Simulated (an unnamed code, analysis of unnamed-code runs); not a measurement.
# Calculated records

**Can an added hole hop between V atoms in VSeO4 (P2_1/c)?**

The cell holds 48 atoms: 8 V, 8 Se and 32 O. Its edges and angles: a = 7.759 Å, b = 9.864 Å, c = 8.017 Å, α = 90.0°, β = 99.4°, γ = 90.0°. It derives from VSeO4 (space group P2_1/c). Nearest the centre at fractional (0.242, 0.504, 0.196): O18 at 0.38 Å, V2 at 1.88 Å, V26 at 1.90 Å, O14 at 2.41 Å, O22 at 2.51 Å, O10 at 2.52 Å, O36 at 2.56 Å, O12 at 2.95 Å. The cell carries charge +1.

| Property | Result |
| --- | --- |
| method | plane-wave PAW DFT, PBEsol+U; relaxation of all atoms of a supercell at fixed charge in a uniform background; PAW set soft_1 (and 3 further levels or steps) |
| program | unnamed code and analysis of the unnamed code runs 0.2.0 |
| settings of one run | cutoff 420 eV, 1×1×1 k-mesh, smearing width 0.01 eV, sites (1, 25), host order antiferromagnetic in the unit cell, high spin, PAW set soft 1, cell from the host's, relaxed in a run of its own, Hubbard terms V d U_eff 4.5 eV |
| cost | 14 runs, 3.2 min in all on 8 threads of Arm Neoverse V2, shared host (the runs of this entry) |
| notes | The cell carries charge +1 in a uniform background. The run is spin-polarised, with a total moment of -1.00 μB a cell (absolute 9.67). One k-point samples the zone, so gaps and level spacings can miss the band edges. A straight line need not be the lowest path, so the true barrier at this U can be lower, or higher if the ends can still break their symmetry. The magnetic order was assumed and need not be the ground state. The total moment is locked, so a carrier of the other spin direction was not tried. Limits: sampling at the zone centre alone can move energies of charged and open-shell states by tenths of an eV or more in cells of this size; the images are only 7.8 Å apart; gap and trapping depend on the U chosen (V d 4.5 eV). |
| barrier forward | 0.25 eV |
| barrier backward | 0.25 eV |
| distance of the two sites without the carrier | 3.88 Å |
| carrier at the midpoint | on one site |

On this line the hole must cross 0.25 eV to hop 3.88 Å; both ends have the same energy within 0.005 eV. At the midpoint the lowest state found keeps the carrier on one site.

[Hosts, paths, dates, database ids (printed as entryN), source tags and the programs' standing remarks are cut or masked in the printed files.]
